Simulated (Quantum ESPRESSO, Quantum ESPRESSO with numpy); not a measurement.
# Carriers in BaO2, part 5 of 5

Aim: where do the bands of BaO2 have their extrema, how heavy are electrons and holes, and what Seebeck coefficient follows?

Quantum ESPRESSO 7.5; DFT LDA, scalar-relativistic, plane waves, GBRV ultrasoft pseudopotentials.

So far, gap on the ground-state mesh (eV): step 2 (a first look on a coarse mesh) 2.28; step 3 (relaxation) 1.66. The relaxed cell has a, b, c = 3.909, 6.816, 3.460 Å (conventional setting).

### Step 7. Effective masses

Central differences along 13 directions give the curvature at each extremum. Two step lengths are used, which the caption names.

Input file bands.in:

```
 &control
  verbosity = 'high'
    calculation='bands',
    prefix='x',
    outdir='./tmp',
    pseudo_dir='./pseudo',
 /
 &system
  nbnd = 20
    ibrav=0,
    nat=3,
    ntyp=2,
    ecutwfc=45.0,
    ecutrho=270.0,
    occupations='fixed',
 /
 &electrons
  diago_full_acc = .true.
  diago_thr_init = 1.0d-9
    conv_thr=1.0d-12,
    mixing_beta=0.7,
    electron_maxstep=100,
 /
ATOMIC_SPECIES
 Ba    137.3270  Ba.upf
 O      15.9990  O.upf
CELL_PARAMETERS angstrom
     1.954274262   -3.408227219    0.000000000
     1.954274262    3.408227219    0.000000000
     0.000000000    0.000000000    3.460118279
ATOMIC_POSITIONS crystal
 Ba     0.000000000   0.000000000   0.000000000
 O      0.391342786   0.608657214   0.500000000
 O      0.608657214   0.391342786   0.500000000
K_POINTS crystal
 265
   0.000000000  0.000000000  0.000000000 1
   0.002488259  0.002488259  0.000000000 1
  -0.004339490  0.004339490  0.000000000 1
   0.000000000  0.000000000  0.004405559 1
  -0.001309018  0.004827948  0.000000000 1
   0.004827948 -0.001309018  0.000000000 1
   0.001759465  0.001759465  0.003115201 1
   0.001759465  0.001759465 -0.003115201 1
      [... 257 more points cut here ...]
```

Launch:

```
$ OMP_NUM_THREADS=1 mpirun -n 4 pw.x -nk 4 -in bands.in > bands.out
```

The log of the run:

```text
[banner, memory and clock lines left out]
Program PWSCF v.7.5

     Atomic positions and unit cell read from directory:
     ./tmp/x.save/

     Message from routine setup:
     using ibrav=0 with symmetry is DISCOURAGED, use correct ibrav instead

     G-vector sticks info

     bravais-lattice index     =            0
     lattice parameter (alat)  =       7.4243  a.u.
     unit-cell volume          =     311.0510 (a.u.)^3
     number of atoms/cell      =            3
     number of atomic types    =            2
     number of electrons       =        22.00
     number of Kohn-Sham states=           20
     kinetic-energy cutoff     =      45.0000  Ry
     charge density cutoff     =     270.0000  Ry
     Exchange-correlation= SLA  PZ   NOGX NOGC
                           (   1   1   0   0   0   0   0)

     celldm(1)=   7.424291  celldm(2)=   0.000000  celldm(3)=   0.000000
     celldm(4)=   0.000000  celldm(5)=   0.000000  celldm(6)=   0.000000

     crystal axes: (cart. coord. in units of alat)
               a(1) = (   0.497427  -0.867506   0.000000 )
               a(2) = (   0.497427   0.867506   0.000000 )
               a(3) = (   0.000000   0.000000   0.880714 )

     reciprocal axes: (cart. coord. in units 2 pi/alat)
               b(1) = (  1.005173 -0.576365  0.000000 )
               b(2) = (  1.005173  0.576365 -0.000000 )
               b(3) = ( -0.000000  0.000000  1.135443 )

     PseudoPot. # 1 for Ba read from file:
     ./pseudo/Ba.upf
     Pseudo is Ultrasoft + core correction, Zval = 10.0
     Using radial grid of  907 points,  7 beta functions with:
                l(1) =   0
                l(2) =   0
                l(3) =   1
                l(4) =   1
                l(5) =   2
                l(6) =   2
                l(7) =   3
     Q(r) pseudized with  6 coefficients,  rinner =    1.700   1.700   1.700
                                                       1.700   1.700   1.700
                                                       1.700

     PseudoPot. # 2 for O  read from file:
     ./pseudo/O.upf
     Pseudo is Ultrasoft + core correction, Zval =  6.0
     Using radial grid of  737 points,  5 beta functions with:
                l(1) =   0
                l(2) =   0
                l(3) =   1
                l(4) =   1
                l(5) =   2
     Q(r) pseudized with  8 coefficients,  rinner =    0.900   0.900   0.900
                                                       0.900   0.900

     atomic species   valence    mass     pseudopotential
     Ba               10.00   137.32700     Ba( 1.00)
     O                 6.00    15.99900     O ( 1.00)

      8 Sym. Ops., with inversion, found

   Cartesian axes

     site n.     atom                  positions (alat units)
         1        Ba     tau(   1) = (   0.0000000   0.0000000   0.0000000  )
         2        O      tau(   2) = (   0.4974270   0.1885215   0.4403569  )
         3        O      tau(   3) = (   0.4974270  -0.1885215   0.4403569  )

   Crystallographic axes

     site n.     atom                  positions (cryst. coord.)
         1        Ba     tau(   1) = (  0.0000000  0.0000000  0.0000000  )
         2        O      tau(   2) = (  0.3913428  0.6086572  0.5000000  )
         3        O      tau(   3) = (  0.6086572  0.3913428  0.5000000  )

     number of k points=   265
                       cart. coord. in units 2pi/alat
        k(    1) = (   0.0000000   0.0000000   0.0000000), wk =   0.0075472
        k(    2) = (   0.0050023  -0.0000000   0.0000000), wk =   0.0075472
        k(    3) = (   0.0000000   0.0050023   0.0000000), wk =   0.0075472
        k(    4) = (   0.0000000   0.0000000   0.0050023), wk =   0.0075472
        k(    5) = (   0.0035371   0.0035371   0.0000000), wk =   0.0075472
        k(    6) = (   0.0035371  -0.0035371   0.0000000), wk =   0.0075472
        [...]

                       cryst. coord.
        k(    1) = (   0.0000000   0.0000000   0.0000000), wk =   0.0075472
        k(    2) = (   0.0024883   0.0024883   0.0000000), wk =   0.0075472
        k(    3) = (  -0.0043395   0.0043395   0.0000000), wk =   0.0075472
        k(    4) = (   0.0000000   0.0000000   0.0044056), wk =   0.0075472
        k(    5) = (  -0.0013090   0.0048279   0.0000000), wk =   0.0075472
        k(    6) = (   0.0048279  -0.0013090   0.0000000), wk =   0.0075472
        [...]

     Dense  grid:    23345 G-vectors     FFT dimensions: (  40,  40,  36)

     Smooth grid:    12655 G-vectors     FFT dimensions: (  32,  32,  27)

     Dynamical RAM for                 wfc:       0.48 MB

     Dynamical RAM for     wfc (w. buffer):       0.48 MB

     Dynamical RAM for           str. fact:       0.71 MB

     Dynamical RAM for           local pot:       0.00 MB

     Dynamical RAM for          nlocal pot:       1.23 MB

     Dynamical RAM for                qrad:       4.93 MB

     Dynamical RAM for          rho,v,vnew:       2.39 MB

     Dynamical RAM for           G-vectors:       1.43 MB

     Dynamical RAM for          h,s,v(r/c):       0.07 MB

     Dynamical RAM for          <psi|beta>:       0.02 MB

     Dynamical RAM for                 psi:       0.97 MB

     Dynamical RAM for                hpsi:       0.97 MB

     Dynamical RAM for                spsi:       0.97 MB

     Dynamical RAM for      wfcinit/wfcrot:       0.98 MB

     Dynamical RAM for           addusdens:      31.79 MB

     Check: negative core charge=   -0.000002

     The potential is recalculated from file :
     ./tmp/x.save/charge-density

     negative rho (up, down):  8.786E-02 0.000E+00
     Starting wfcs are   21 randomized atomic wfcs

     Band Structure Calculation
     Davidson diagonalization with overlap

     Computing kpt #:     1  of    67 on this pool

     Computing kpt #:     2  of    67 on this pool

     Computing kpt #:     3  of    67 on this pool

     Computing kpt #:     4  of    67 on this pool

     Computing kpt #:     5  of    67 on this pool

     Computing kpt #:     6  of    67 on this pool

     Computing kpt #:     7  of    67 on this pool

     Computing kpt #:     8  of    67 on this pool

     Computing kpt #:     9  of    67 on this pool

     Computing kpt #:    10  of    67 on this pool

     Computing kpt #:    11  of    67 on this pool

     Computing kpt #:    12  of    67 on this pool

     Computing kpt #:    13  of    67 on this pool

     Computing kpt #:    14  of    67 on this pool

     Computing kpt #:    15  of    67 on this pool

     Computing kpt #:    16  of    67 on this pool

[...]
Computing kpt #:    60  of    67 on this pool

     Computing kpt #:    61  of    67 on this pool

     Computing kpt #:    62  of    67 on this pool

     Computing kpt #:    63  of    67 on this pool

     Computing kpt #:    64  of    67 on this pool

     Computing kpt #:    65  of    67 on this pool

     Computing kpt #:    66  of    67 on this pool

     Computing kpt #:    67  of    67 on this pool

     ethr =  1.00E-09,  avg # of iterations = 34.0

     End of band structure calculation

          k = 0.0000 0.0000 0.0000 (  1583 PWs)   bands (ev):

   -16.9615 -11.0980  -4.2642  -1.7710  -1.3411  -1.2826   3.0427   6.0030
     6.5068   7.7403   9.5166  11.3466  14.3918  14.5263  15.7522  16.2290
    17.9174  18.0050  18.7079  18.7337

          k = 0.0050-0.0000 0.0000 (  1579 PWs)   bands (ev):

   -16.9615 -11.0981  -4.2642  -1.7709  -1.3410  -1.2828   3.0428   6.0027
     6.5065   7.7406   9.5166  11.3471  14.3918  14.5265  15.7529  16.2281
    17.9178  18.0058  18.7081  18.7328

          k = 0.0000 0.0050 0.0000 (  1579 PWs)   bands (ev):

   -16.9615 -11.0980  -4.2644  -1.7711  -1.3410  -1.2828   3.0432   6.0029
     6.5066   7.7408   9.5165  11.3469  14.3771  14.5412  15.7518  16.2292
    17.9172  18.0055  18.7077  18.7319

          k = 0.0000 0.0000 0.0050 (  1583 PWs)   bands (ev):

   -16.9614 -11.0981  -4.2641  -1.7709  -1.3413  -1.2826   3.0428   6.0026
     6.5065   7.7404   9.5165  11.3473  14.3916  14.5264  15.7527  16.2286
    17.9177  18.0052  18.6885  18.7529

     [... levels at further points cut ...]
          k = 0.0108-0.0108-0.0108 (  1582 PWs)   bands (ev):

   -16.9607 -11.0989  -4.2654  -1.7704  -1.3415  -1.2840   3.0457   5.9998
     6.5024   7.7439   9.5150  11.3529  14.3371  14.5821  15.7565  16.2242
    17.9198  18.0110  18.6510  18.7773

     XML data file, pseudopotentials, collected wavefunctions
```

Elapsed: 21 s, on 4 MPI ranks of Arm Neoverse V1, shared host; peak memory 0.08 GiB.

This step gave:

| Property | Result |
| --- | --- |
| gap | 1.656 eV |
| least direct gap at the extrema | 1.83 eV |

Principal masses from central differences at 0.008 and 0.03 1/Å; none where several bands meet, where no mass tensor could be fitted or where the gap at the point is too small for a parabola; 0.04 and 0.08 1/Å away from Γ, extrapolated to zero step, since the plane-wave count jumps with k. Band extrema:

```tsv
band	point	k1	k2	k3	valleys in the zone	degeneracy	E - E_VBM (eV)	direct gap there (eV)	m1 (m_e)	m2 (m_e)	m3 (m_e)	DOS mass of one valley (m_e)	conductivity mass (m_e)	non-parabolicity (1/eV)
conduction	Γ	0	0	0	1	1	1.656	1.83	0.357	0.583	1.02	0.596	0.545	-
conduction	T	-0.5	0.5	-0.5	1	1	2.468	2.468	0.325	0.46	0.828	0.498	0.464	-
conduction	S	0	-0.5	0	2	1	2.632	3.026	0.32	0.542	0.829	0.524	0.486	-
valence	T	-0.5	0.5	-0.5	1	1	0	2.468	0.462	1	6.39	1.44	0.904	-
valence	Γ	0	0	0	1	1	-0.1745	1.83	1.6	1.65	7.39	2.69	2.2	-
```

Cartesian directions of the cell. Directional masses, by row:

```tsv
band	point	branch from the edge	offset from the edge (eV)	m along 100 (m_e)	m along 010 (m_e)	m along 001 (m_e)	m along 110 (m_e)	m along 101 (m_e)	m along 011 (m_e)	m along 111 (m_e)
conduction	Γ	1	0	0.583	1.02	0.357	0.744	0.443	0.527	0.545
conduction	T	1	0	0.46	0.325	0.828	0.381	0.591	0.467	0.465
conduction	S	1	0	0.825	0.321	0.542	0.44	0.654	0.403	0.469
valence	T	1	0	0.462	1	6.36	0.633	0.862	1.74	0.904
valence	Γ	1	0	7.41	1.6	1.66	2.63	2.7	1.63	2.2
```

Band alignment, in eV, zero at the valence-band maximum:

```tsv
	energy (eV)
conduction Γ	1.66
conduction T	2.47
conduction S	2.63
valence T	0.00
valence Γ	-0.17
```

The refined gap is 1.656 eV, within a few meV of the value on the ground-state mesh. Spin–orbit coupling is left out, and with these heavy atoms it can move the edges and change the masses.

### Step 8. Boltzmann transport at constant relaxation time

The bands are interpolated by star functions and summed on a fine mesh. With rigid bands and one relaxation time τ, the Seebeck coefficient is free of τ and the conductivities scale with it.

This step: DFT LDA, scalar-relativistic, plane waves, GBRV ultrasoft pseudopotentials (Quantum ESPRESSO with numpy post-processing).

This step gave:

```
hole density-of-states mass at 300 K     : 1.68 m_e, all valleys
electron density-of-states mass at 300 K : 0.607 m_e, all valleys; rough where light
gap used                                 : 1.656 eV
```

Rigid bands, constant relaxation time; rows that the mesh does not resolve are left out. Transport, by row, the first 40 of 48 rows:

```tsv
T (K)	doping (cm^-3, + holes)	mu - E_VBM (eV)	S x (uV/K)	S y (uV/K)	S z (uV/K)	sigma/tau x (1/(Ω m s))	sigma/tau y (1/(Ω m s))	sigma/tau z (1/(Ω m s))	kappa_e/tau x (W/(m K s))	kappa_e/tau y (W/(m K s))	kappa_e/tau z (W/(m K s))	S² sigma/tau x (W/(m K² s))	S² sigma/tau y (W/(m K² s))	S² sigma/tau z (W/(m K² s))	R_H, B along z (cm³/C)	Lorenz number (1e-8 V²/K²)	conductivity mass (m_e)	minority/majority carriers	mean S with tau ~ 1/DOS (uV/K)
300	-1.00e21	2.078	-32.9	-25.2	-34.7	4.38e19	9.63e18	7.59e19	3.13e14	6.97e13	5.44e14	4.73e10	6.12e9	9.16e10	-0.00622	2.39	0.654	6.90e-37	-23.6
300	-3.00e20	1.898	-59.1	-30	-61.4	1.39e19	4.94e18	2.32e19	1.06e14	3.49e13	1.78e14	4.84e10	4.44e9	8.75e10	-0.0207	2.52	0.603	2.40e-33	-2.4
300	-1.00e20	1.778	-84.6	-71.5	-84.7	4.74e18	2.31e18	7.87e18	3.29e13	1.44e13	5.47e13	3.39e10	1.18e10	5.64e10	-0.0624	2.28	0.567	7.30e-31	-50.3
300	-3.00e19	1.702	-154.3	-147.1	-154.9	1.44e18	7.56e17	2.38e18	8.90e12	4.25e12	1.47e13	3.43e10	1.64e10	5.71e10	-0.208	2.03	0.554	4.70e-29	-116.1
300	-1.00e19	1.659	-237	-231.9	-237.8	4.81e17	2.56e17	7.92e17	2.82e12	1.37e12	4.65e12	2.70e10	1.37e10	4.48e10	-0.624	1.93	0.553	7.50e-28	-194.1
300	-3.00e18	1.622	-336.2	-331.8	-337.1	1.44e17	7.69e16	2.37e17	8.26e11	4.04e11	1.36e12	1.63e10	8.46e9	2.69e10	-2.08	1.89	0.553	1.00e-26	-291.1
300	-1.00e18	1.592	-429.5	-425.4	-430.5	4.81e16	2.56e16	7.90e16	2.73e11	1.34e11	4.50e11	8.87e9	4.64e9	1.46e10	-6.26	1.87	0.554	9.70e-26	-383.8
300	-1.00e17	1.532	-627.3	-623.3	-628.3	4.81e15	2.56e15	7.90e15	2.73e10	1.34e10	4.49e10	1.89e9	9.96e8	3.12e9	-62.6	1.87	0.554	1.00e-23	-581.3
300	1.00e17	0.163	750.7	784	775.2	4.18e15	2.75e15	3.20e14	2.19e10	1.95e10	2.55e9	2.36e9	1.69e9	1.92e8	61.7	2.02	1.17	1.00e-23	690.9
300	1.00e18	0.1034	552.5	585.8	577.1	4.18e16	2.75e16	3.20e15	2.19e11	1.95e11	2.55e10	1.27e10	9.43e9	1.06e9	6.17	2.02	1.17	1.00e-25	492.7
300	3.00e18	0.0747	458.2	491.7	483	1.25e17	8.24e16	9.57e15	6.56e11	5.87e11	7.67e10	2.62e10	1.99e10	2.23e9	2.06	2.03	1.17	1.10e-26	398.5
300	1.00e19	0.0426	355.9	389.6	381.4	4.13e17	2.74e17	3.17e16	2.18e12	1.96e12	2.57e11	5.23e10	4.17e10	4.62e9	0.617	2.04	1.18	9.50e-28	296.4
300	3.00e19	0.0115	265.3	299.6	292.7	1.21e18	8.22e17	9.40e16	6.52e12	5.93e12	7.81e11	8.51e10	7.37e10	8.05e9	0.205	2.07	1.19	9.50e-29	206.2
300	1.00e20	-0.0284	174.4	210.5	208.5	3.74e18	2.72e18	3.02e17	2.13e13	2.01e13	2.70e12	1.14e11	1.21e11	1.31e10	0.0613	2.17	1.25	6.10e-30	116.2
300	3.00e20	-0.0764	108.9	147.3	159.7	9.39e18	8.04e18	8.62e17	5.85e13	6.07e13	8.63e12	1.11e11	1.74e11	2.20e10	0.0202	2.33	1.39	3.20e-31	50.8
300	1.00e21	-0.1479	66.2	102.2	144	2.14e19	2.55e19	3.11e18	1.49e14	1.85e14	2.95e13	9.39e10	2.66e11	6.45e10	0.00593	2.42	1.69	6.00e-33	10.3
600	-1.00e21	2.072	-64.2	-45.5	-65.1	4.37e19	9.56e18	7.59e19	5.98e14	1.32e14	1.03e15	1.80e11	1.98e10	3.22e11	-0.00617	2.27	0.655	8.90e-19	-41.2
600	-3.00e20	1.878	-111.5	-70.6	-114.2	1.37e19	4.55e18	2.32e19	1.99e14	5.93e13	3.39e14	1.71e11	2.27e10	3.02e11	-0.0208	2.4	0.612	1.30e-16	-39
600	-1.00e20	1.756	-162.4	-128.9	-164.3	4.68e18	2.02e18	7.81e18	6.68e13	2.19e13	1.13e14	1.24e11	3.35e10	2.11e11	-0.0626	2.32	0.583	4.10e-15	-95.5
600	-3.00e19	1.663	-246.1	-219.5	-247.7	1.42e18	6.67e17	2.36e18	1.90e13	6.60e12	3.21e13	8.60e10	3.21e10	1.45e11	-0.209	2.17	0.571	8.20e-14	-183.4
600	-1.00e19	1.596	-334.8	-310.3	-336.3	4.74e17	2.28e17	7.86e17	6.20e12	2.18e12	1.05e13	5.32e10	2.19e10	8.89e10	-0.626	2.11	0.568	8.90e-13	-272.5
600	-3.00e18	1.53	-436.4	-412.8	-437.9	1.42e17	6.89e16	2.36e17	1.84e12	6.53e11	3.11e12	2.71e10	1.17e10	4.53e10	-2.09	2.09	0.567	1.10e-11	-374.1
600	-1.00e18	1.472	-530.4	-507	-532	4.75e16	2.30e16	7.87e16	6.13e11	2.18e11	1.03e12	1.34e10	5.91e9	2.23e10	-6.26	2.08	0.567	9.70e-11	-468.2
600	-1.00e17	1.353	-728.6	-705.3	-730.1	4.75e15	2.30e15	7.87e15	6.12e10	2.17e10	1.03e11	2.52e9	1.15e9	4.19e9	-62.6	2.08	0.567	9.80e-9	-666.3
600	1.00e17	0.3994	873.3	926.4	991	2.67e15	2.54e15	3.54e14	2.97e10	3.48e10	8.19e9	2.04e9	2.18e9	3.48e8	62	2.18	1.52	9.80e-9	798.1
600	1.00e18	0.2803	675	728	792.7	2.67e16	2.54e16	3.54e15	2.97e11	3.48e11	8.19e10	1.22e10	1.34e10	2.22e9	6.2	2.18	1.52	9.80e-11	599.7
600	3.00e18	0.2234	580.5	633.5	698.2	8.00e16	7.60e16	1.06e16	8.91e11	1.04e12	2.46e11	2.70e10	3.05e10	5.18e9	2.07	2.18	1.52	1.10e-11	505.2
600	1.00e19	0.1607	477.3	530.2	595.2	2.66e17	2.53e17	3.54e16	2.97e12	3.47e12	8.17e11	6.05e10	7.12e10	1.26e10	0.62	2.18	1.52	9.70e-13	402
600	3.00e19	0.1028	384.2	437	502.7	7.87e17	7.59e17	1.07e17	8.84e12	1.04e13	2.44e12	1.16e11	1.45e11	2.69e10	0.207	2.18	1.53	1.10e-13	308.8
600	1.00e20	0.037	285.8	337.7	405.7	2.52e18	2.51e18	3.58e17	2.89e13	3.40e13	8.04e12	2.06e11	2.87e11	5.90e10	0.0618	2.19	1.57	8.80e-15	210.2
600	3.00e20	-0.029	204.8	253.8	326.4	6.87e18	7.42e18	1.11e18	8.19e13	9.79e13	2.33e13	2.88e11	4.78e11	1.18e11	0.0204	2.2	1.65	8.20e-16	128.7
600	1.00e21	-0.1152	135.4	173.9	250.5	1.81e19	2.36e19	4.11e18	2.33e14	2.91e14	7.33e13	3.32e11	7.14e11	2.58e11	0.00596	2.17	1.84	4.70e-17	63.3
900	-1.00e21	2.062	-91.2	-65	-92.2	4.35e19	9.37e18	7.55e19	8.51e14	1.90e14	1.47e15	3.62e11	3.95e10	6.42e11	-0.00609	2.17	0.658	1.60e-12	-56.7
900	-3.00e20	1.85	-154.8	-109.2	-157.5	1.36e19	4.14e18	2.31e19	2.76e14	7.53e13	4.71e14	3.25e11	4.93e10	5.72e11	-0.0209	2.24	0.622	8.30e-11	-77
900	-1.00e20	1.715	-223.1	-177.3	-225.9	4.61e18	1.72e18	7.75e18	9.58e13	2.72e13	1.63e14	2.29e11	5.40e10	3.96e11	-0.0628	2.26	0.601	1.40e-9	-140.2
900	-3.00e19	1.6	-314.5	-271.4	-317.2	1.39e18	5.61e17	2.34e18	2.87e13	8.26e12	4.90e13	1.38e11	4.13e10	2.35e11	-0.209	2.23	0.591	2.10e-8	-232.8
900	-1.00e19	1.508	-405.3	-363.4	-408	4.65e17	1.92e17	7.79e17	9.55e12	2.76e12	1.63e13	7.65e10	2.53e10	1.30e11	-0.628	2.21	0.589	2.00e-7	-324.1
900	-3.00e18	1.413	-507.7	-466.2	-510.3	1.40e17	5.80e16	2.34e17	2.86e12	8.28e11	4.88e12	3.60e10	1.26e10	6.09e10	-2.09	2.2	0.588	2.30e-6	-426.7
900	-1.00e18	1.327	-601.9	-560.5	-604.6	4.66e16	1.94e16	7.80e16	9.55e11	2.78e11	1.63e12	1.69e10	6.09e9	2.85e10	-6.28	2.21	0.587	2.10e-5	-521
900	-1.00e17	1.148	-798	-753.1	-802.4	4.67e15	1.95e15	7.81e15	1.15e11	5.03e10	1.68e11	2.98e9	1.11e9	5.03e9	-62.4	2.56	0.587	0.0021	-718.9
```

Mean of the diagonal. The Seebeck coefficient by p-type doping:

```tsv
p-type doping (cm^-3)	300 K (μV/K)	600 K (μV/K)	900 K (μV/K)
1.0e17	770	930	982
1.0e18	572	732	816
3.0e18	478	637	722
1.0e19	376	534	619
3.0e19	286	441	524
1.0e20	198	343	422
3.0e20	139	262	332
1.0e21	104	187	241
```

Density of states against energy, zero at the valence-band maximum; read off at these points:

```tsv
energy (eV)	density of states (states/eV/cell)
-1.50	2.27
-1.40	2.17
-1.32	2.52
-1.30	2.22
-1.20	2.59
-1.10	3.56
-1.08	3.68
-1.00	3.37
-0.90	2.76
-0.80	2.28
-0.70	2.35
-0.60	2.71
-0.50	2.90
-0.40	2.44
-0.30	1.76
-0.20	1.25
-0.10	0.311
0.00	0.017
0.10	0
0.20	0
0.30	0
0.40	0
0.50	0
0.60	0
0.70	0
0.80	0
0.90	0
1.00	0
1.10	0
1.20	0
1.30	0
1.40	0
1.50	0
1.60	0
1.70	0.0320
1.80	0.058
1.90	0.0900
2.00	0.219
2.10	0.233
2.20	0.264
2.30	0.300
2.40	0.302
2.50	0.328
2.60	0.38
2.70	0.408
2.80	0.598
2.90	0.710
3.00	0.751
3.10	0.9
```

Settings: bands on 12×12×12 points, 1820 star functions (5 a point), sums on 70×70×70; no shift of the gap.

The thermal density-of-states mass of electrons, 0.61 mₑ, agrees with 0.60 mₑ from the curvature and the valley count.

### Step 9. Outcome

```yaml
gap: 1.656 eV, indirect
valence_band_maximum: T
conduction_band_minimum: Γ
electron_masses_m: 0.357, 0.583, 1.02
hole_masses_m: 0.462, 1, 6.39
seebeck_coefficient_at_300_k_n_type_1e19_cm_minus3_x_y_z: -237, -232, -238 µV/K
seebeck_coefficient_at_300_k_p_type_1e19_cm_minus3_x_y_z: 356, 390, 381 µV/K
```

BaO2 has an indirect gap of 1.66 eV at this level, from T to Γ, with conductivity masses of 0.55 mₑ (from the curvature) for electrons and 0.90 mₑ for holes. The conduction valley is anisotropic: its heaviest mass is 2.9 times its lightest. At 1e20 cm⁻³ and 300 K the power factor over τ is larger for holes, by a factor of 2.4; equal relaxation times are assumed, which favours heavy bands. Between 1e17 and 1e18 cm⁻³ the Seebeck coefficient of holes falls by 198 µV/K, the (k/e) ln 10 = 198 µV/K a decade of a non-degenerate gas. Semilocal functionals usually give gaps that are too small, and light masses that are too light along with them. Spin–orbit coupling is left out, which can shift and split bands of the heavier elements.

[Launcher and loader lines and one remark on files are left out of these logs.]

[Logs are printed without paths, hosts, clocks, repeated set-up lines and the standing remarks that a program may print on its own settings, such as how far it seeks lower states.]

[Hosts, paths, dates, database ids (printed as entryN), source tags and the programs' standing remarks are cut or masked in the printed files.]
